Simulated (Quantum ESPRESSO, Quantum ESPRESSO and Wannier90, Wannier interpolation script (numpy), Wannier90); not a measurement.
## Au: cost and accuracy of the Hall conductivities

Cheaper and tighter settings are run for Au. Which results move, and what do they cost?

Calculated with Quantum ESPRESSO and Wannier90; PBE, plane waves, spinors with spin–orbit coupling; Wannier interpolation.

Report form: the programs' logs are mostly left out.

The database entry behind the starting cell differs from later determinations by our own check (0.1 to 0.3 % short, probably kX units), so it need not match the best structure at ambient conditions.

## 1. Set-up

It takes space group Fm-3m (No. 225, cubic). The conventional cell has a = 4.070 Å, b = 4.070 Å, c = 4.070 Å, α = 90.00°, β = 90.00°, γ = 90.00°. Au has 12 Au at 2.88 Å nearest.

The cell is taken from the Crystallography Open Database. 

## 2. SCF on spinors, Quantum ESPRESSO

A spin Hall current needs spin–orbit coupling here, so the states are spinors from the start. The run fixes the density and the energy scale for the windows of the Wannier step.

scf.in reads:

```
&control
  calculation = 'scf', prefix = 'w', outdir = './tmp', pseudo_dir = './pseudo'
/
&system
  ibrav = 0, nat = 1, ntyp = 1
  ecutwfc = 57
  occupations = 'smearing', smearing = 'fd', degauss = 0.003675
  nbnd = 29
  noncolin = .true., lspinorb = .true.
/
&electrons
  conv_thr = 1e-09, mixing_beta = 0.4, mixing_mode = 'plain', electron_maxstep = 100
/
CELL_PARAMETERS angstrom
 0.00000000 2.03500000 2.03500000
 2.03500000 0.00000000 2.03500000
 2.03500000 2.03500000 0.00000000
ATOMIC_SPECIES
 Au 1.0 Au.upf
ATOMIC_POSITIONS crystal
 Au 0.00000000 0.00000000 0.00000000
K_POINTS automatic
 7 7 7 0 0 0
```

On the command line:

```bash
$ OMP_NUM_THREADS=1 mpirun -n 4 pw.x -nk 4 -in scf.in > scf.out
```

Elapsed: 4.3 s, on 4 MPI ranks of Arm Neoverse V2, shared host; 17 s of CPU time.

This step gave:

| Item | Value |
| --- | --- |
| Fermi energy | 20.59 eV |

The run, held to time reversal, converged; its Fermi energy lies at 20.59 eV on this program's zero.

## 3. States on the Wannier mesh

This interface needs every point of a uniform mesh, without symmetry, and many empty states for the outer window.

nscf.in reads:

```
&control
  calculation = 'nscf', prefix = 'w', outdir = './tmp', pseudo_dir = './pseudo', verbosity = 'low'
/
&system
  ibrav = 0, nat = 1, ntyp = 1
  ecutwfc = 57
  occupations = 'smearing', smearing = 'fd', degauss = 0.003675
  nbnd = 46
  noncolin = .true., lspinorb = .true.
  nosym = .true., noinv = .true.
/
&electrons
  conv_thr = 1e-09, mixing_beta = 0.4, mixing_mode = 'plain', electron_maxstep = 100, diago_full_acc = .true.
/
CELL_PARAMETERS angstrom
 0.00000000 2.03500000 2.03500000
 2.03500000 0.00000000 2.03500000
 2.03500000 2.03500000 0.00000000
ATOMIC_SPECIES
 Au 1.0 Au.upf
ATOMIC_POSITIONS crystal
 Au 0.00000000 0.00000000 0.00000000
K_POINTS crystal
125
 0.0000000000 0.0000000000 0.0000000000 0.00800000
 0.0000000000 0.0000000000 0.2000000000 0.00800000
 0.0000000000 0.0000000000 0.4000000000 0.00800000
 ... (the rest of the uniform mesh)
```

On the command line:

```bash
$ OMP_NUM_THREADS=1 mpirun -n 4 pw.x -nk 4 -in nscf.in > nscf.out
```

The job ended after 27 s (4 MPI ranks; 1.8 min of CPU time).

## 4. The interface to Wannier90

Overlaps between neighbouring points give spreads and the position operator; the spin matrices serve the spin current.

pw2wan.in reads:

```
&inputpp
  outdir = './tmp', prefix = 'w', seedname = 'w'
  write_mmn = .true., write_amn = .true., write_spn = .true., spn_formatted = .true.
/
```

On the command line:

```bash
$ OMP_NUM_THREADS=1 mpirun -n 4 pw2wannier90.x -in pw2wan.in > pw2wannier90.out
```

Elapsed: 8.9 s, on 4 MPI ranks.

## 5. Wannier90

Wannier90 first disentangles the subspace, then fixes the gauge.

w.win reads:

```
num_wann = 18
num_bands = 38
exclude_bands = 1-8
dis_win_max = 58.09
dis_froz_max = 22.59
dis_num_iter = 200
dis_conv_tol = 1e-7
dis_mix_ratio = 0.8
num_iter = 200
conv_tol = 1e-6
conv_window = 4
num_print_cycles = 50
guiding_centres = true
spinors = true
spn_formatted = true
write_u_matrices = true
begin projections
f=0.000000,0.000000,0.000000:s;p;d
end projections
begin unit_cell_cart
ang
 0.00000000 2.03500000 2.03500000
 2.03500000 0.00000000 2.03500000
 2.03500000 2.03500000 0.00000000
end unit_cell_cart
begin atoms_frac
Au 0.00000000 0.00000000 0.00000000
end atoms_frac
mp_grid = 5 5 5
begin kpoints
 0.0000000000 0.0000000000 0.0000000000
 0.0000000000 0.0000000000 0.2000000000
 0.0000000000 0.0000000000 0.4000000000
 ... (the rest of the uniform mesh)
end kpoints
```

On the command line:

```bash
$ OMP_NUM_THREADS=1 mpirun -n 4 wannier90.x w > wannier90.out
```

This step gave:

```
gauge-invariant spread : 13.60 Å²
diagonal spread        : 7.18e-4 Å²
off-diagonal spread    : 8.589 Å²
total spread           : 22.19 Å²
```

Interpolated by postw90 (geninterp) along a path through the zone, the model misses the run's bands near the Fermi energy by 99 meV r.m.s. (374 meV at most).

## 6. Sums over the zone

Now the model is summed over the zone. Several meshes show the convergence; the finer ones use the symmetry of the state to skip equivalent points.

A script takes Wannier90's subspace and gauge as they are, with no iterations of its own, and reads the exact spin matrices. Pairs of states closer than 0.02 eV are damped in the spin and orbital sums (the key broadening serves the optics alone). Meshes are rounded to multiples of the Wannier mesh, and the results are averaged over the point group, which imposes its zeros and equalities. The key l_leaves_out drops the listed p shells from the orbital operator. 

berry.in reads:

```
seed = w
model = wannier90
reduce_mesh = true
fermi_energy = 20.58618
temperature = 300
threads = 4
electrons = 11
meshes = 40 40 40  90 90 90  135 135 135
outer_window = 10.85 58.09
frozen_window = 10.85 22.59
l_leaves_out = 2  # p shells of the metals
broadening = 0.05
```

On the command line:

```bash
$ python berry.py berry.in
```

The job ended after 20 s (4 threads; peak memory 0.18 GiB; 77 s of CPU time).

The model misses the run's bands near the Fermi energy by more than 50 meV r.m.s. or 400 meV, so its sums are not taken as properties.

Read from the output:

```yaml
least_singular_value_of_the_projections: 0.1689
miss_along_the_path_near_the_fermi_energy_r_m_s: 0.0986 eV
miss_along_the_path_near_the_fermi_energy_largest: 0.3742 eV
```

## 7. The state with spin–orbit coupling, Quantum ESPRESSO

The chain is run anew with the cutoff, the self-consistent mesh, the Wannier mesh and the top of the frozen window raised together, so their effects aren't told apart.

Changes to scf.in since step 2:

```diff
@@ -5,3 +5,3 @@
   ibrav = 0, nat = 1, ntyp = 1
-  ecutwfc = 57
+  ecutwfc = 65
   occupations = 'smearing', smearing = 'fd', degauss = 0.003675
@@ -22,2 +22,2 @@
 K_POINTS automatic
- 7 7 7 0 0 0
+ 9 9 9 0 0 0
```

On the command line:

```bash
$ OMP_NUM_THREADS=1 mpirun -n 4 pw.x -nk 4 -in scf.in > scf.out
```

Run time: 7.3 s. Hardware: 4 MPI ranks.

This step gave:

```
Fermi energy : 20.94 eV
```

The run, held to time reversal, converged; its Fermi energy lies at 20.94 eV on this program's zero.

Against the run before, the free energy moves by -46 meV an atom.

## 8. Wannier90

Wannier90 is run for this member, with up to 200 localisation steps.

Changes to w.win since step 5:

```diff
@@ -4,3 +4,3 @@
 dis_win_max = 58.09
-dis_froz_max = 22.59
+dis_froz_max = 23.94
 dis_num_iter = 200
@@ -28,7 +28,7 @@
 end atoms_frac
-mp_grid = 5 5 5
+mp_grid = 6 6 6
 begin kpoints
  0.0000000000 0.0000000000 0.0000000000
- 0.0000000000 0.0000000000 0.2000000000
- 0.0000000000 0.0000000000 0.4000000000
+ 0.0000000000 0.0000000000 0.1666666667
+ 0.0000000000 0.0000000000 0.3333333333
  ... (the rest of the uniform mesh)
```

On the command line:

```bash
$ OMP_NUM_THREADS=1 mpirun -n 4 wannier90.x w > wannier90.out
```

Numbers from this step:

```
gauge-invariant spread : 14.00 Å²
diagonal spread        : 6.30e-4 Å²
off-diagonal spread    : 8.860 Å²
total spread           : 22.87 Å²
```

Interpolated by postw90 (geninterp) along a path through the zone, the model misses the run's bands near the Fermi energy by 21 meV r.m.s. (56 meV at most).

## 9. Berry-phase sums

The same sums are made on Wannier90's model.

berry.in reads:

```
seed = w
model = wannier90
reduce_mesh = true
fermi_energy = 20.94051
temperature = 300
threads = 4
electrons = 11
meshes = 42 42 42  90 90 90  132 132 132
outer_window = 10.84 58.09
frozen_window = 10.84 23.94
l_leaves_out = 2  # p shells of the metals
broadening = 0.05
```

On the command line:

```bash
$ python berry.py berry.in
```

Wall time 24 s (4 threads); peak memory 0.26 GiB.

Counting electrons on the dense mesh moves the Fermi energy by +170 meV from the typed one; the mesh and smearing of the self-consistent run and the miss of the model all enter. All sums of the script use the moved value.

The model follows the run's bands within 1.5 eV of the Fermi energy to 21 meV r.m.s. and 56 meV at worst, inside the 50 and 400 meV that were set as limits.

On the meshes from coarse to fine the spin Hall component z:xy at 300 K reads 361, 361 and 361 (hbar/e) S/cm. The last step changes it by under 1 %, so at the Fermi energy the sum has settled for this model.

## 10. Self-consistent run, Quantum ESPRESSO

Changes to scf.in since step 7:

```diff
@@ -5,3 +5,3 @@
   ibrav = 0, nat = 1, ntyp = 1
-  ecutwfc = 65
+  ecutwfc = 76
   occupations = 'smearing', smearing = 'fd', degauss = 0.003675
@@ -22,2 +22,2 @@
 K_POINTS automatic
- 9 9 9 0 0 0
+ 11 11 11 0 0 0
```

On the command line:

```bash
$ OMP_NUM_THREADS=1 mpirun -n 4 pw.x -nk 4 -in scf.in > scf.out
```

It took 11 s on 4 MPI ranks.

This step gave:

* Fermi energy: 21.06 eV

The run, held to time reversal, converged; its Fermi energy lies at 21.06 eV on this program's zero.

Against the run before, the free energy moves by 5.3 meV an atom.

## 11. Wannier90

Changes to w.win since step 8:

```diff
@@ -4,3 +4,3 @@
 dis_win_max = 58.09
-dis_froz_max = 23.94
+dis_froz_max = 25.06
 dis_num_iter = 200
@@ -28,7 +28,7 @@
 end atoms_frac
-mp_grid = 6 6 6
+mp_grid = 7 7 7
 begin kpoints
  0.0000000000 0.0000000000 0.0000000000
- 0.0000000000 0.0000000000 0.1666666667
- 0.0000000000 0.0000000000 0.3333333333
+ 0.0000000000 0.0000000000 0.1428571429
+ 0.0000000000 0.0000000000 0.2857142857
  ... (the rest of the uniform mesh)
```

On the command line:

```bash
$ OMP_NUM_THREADS=1 mpirun -n 4 wannier90.x w > wannier90.out
```

This step gave:

| Quantity | Value |
| --- | --- |
| gauge-invariant spread | 14.54 Å² |
| diagonal spread | 9.99e-4 Å² |
| off-diagonal spread | 9.105 Å² |
| total spread | 23.65 Å² |

Interpolated by postw90 (geninterp) along a path through the zone, the model misses the run's bands near the Fermi energy by 27 meV r.m.s. (95 meV at most).

## 12. Sums over the zone

berry.in reads:

```
seed = w
model = wannier90
reduce_mesh = true
fermi_energy = 21.06114
temperature = 300
threads = 4
electrons = 11
meshes = 42 42 42  91 91 91  133 133 133
outer_window = 10.84 58.09
frozen_window = 10.84 25.06
l_leaves_out = 2  # p shells of the metals
broadening = 0.05
```

On the command line:

```bash
$ python berry.py berry.in
```

Wall time 25 s (4 threads); peak memory 0.39 GiB.

Counting electrons on the dense mesh moves the Fermi energy by +44 meV from the typed one; the mesh and smearing of the self-consistent run and the miss of the model all enter. All sums of the script use the moved value.

The model follows the run's bands within 1.5 eV of the Fermi energy to 27 meV r.m.s. and 95 meV at worst, inside the 50 and 400 meV that were set as limits.

On the meshes from coarse to fine the spin Hall component z:xy at 300 K reads 363, 363 and 363 (hbar/e) S/cm. The last step changes it by under 1 %, so at the Fermi energy the sum has settled for this model.

## 13. The runs together

| run | spin Hall conductivity ((hbar/e) S/cm) | miss along the path near the Fermi energy, r.m.s. (eV) |
| --- | --- | --- |
| 884.4 eV, SCF 9×9×9, Wannier 6×6×6 | 361 | 0.0207 |
| 1034 eV, SCF 11×11×11, Wannier 7×7×7 | 363 | 0.0272 |

The runs together, line z:xy. Table of spin Hall conductivity, z:xy by shift of the Fermi energy, zero at the neutral filling; values in (hbar/e) S/cm:

| shift of the Fermi energy (eV) | 884.4 eV, SCF 9×9×9, Wannier 6×6×6 | 1034 eV, SCF 11×11×11, Wannier 7×7×7 |
| --- | --- | --- |
| -1.50 | 1207 | 1202 |
| -1.35 | 983 | 988 |
| -1.20 | 829 | 838 |
| -1.05 | 722 | 728 |
| -0.95 | 666 | 671 |
| -0.80 | 593 | 598 |
| -0.65 | 533 | 537 |
| -0.50 | 482 | 486 |
| -0.35 | 438 | 442 |
| -0.20 | 402 | 405 |
| -0.05 | 370 | 373 |
| 0.00 | 361 | 363 |
| 0.05 | 352 | 354 |
| 0.20 | 327 | 329 |
| 0.35 | 306 | 307 |
| 0.50 | 288 | 289 |
| 0.65 | 272 | 273 |
| 0.80 | 259 | 259 |
| 0.95 | 247 | 247 |
| 1.05 | 240 | 240 |
| 1.20 | 232 | 231 |
| 1.35 | 225 | 224 |
| 1.50 | 219 | 218 |

## 14. Results

- spin Hall conductivity z:xy, 884.4 eV, SCF 9×9×9, Wannier 6×6×6: 361 (hbar/e) S/cm
- spin Hall conductivity z:xy, 1034 eV, SCF 11×11×11, Wannier 7×7×7: 363 (hbar/e) S/cm

**Reading.** Runs whose values don't stand are left out. From the first to the last of the runs compared the spin Hall conductivity goes from 361 to 363 (hbar/e) S/cm; the last two runs agree within 1 %. Only the intrinsic part is computed; wherever there are carriers, scattering adds side-jump and skew parts of either sign.

[Logs and program files are shortened in this print: banners, set-up blocks, solver, clock and traceback lines can be left out without a mark of their own.]

[Logs are printed without paths, hosts, clocks, repeated set-up lines and the standing remarks that a program may print on its own settings, such as how far it seeks lower states.]

[Hosts, paths, dates, database ids (printed as entryN), source tags and the programs' standing remarks are cut or masked in the printed files.]

[Where a cell is said to come from a database of computed structures, the database is the Materials Project.]

[Lattice constants of own cells that a recipe calls measured were typed without a cited source.]

[This study's Quantum ESPRESSO runs used version 7.5.]
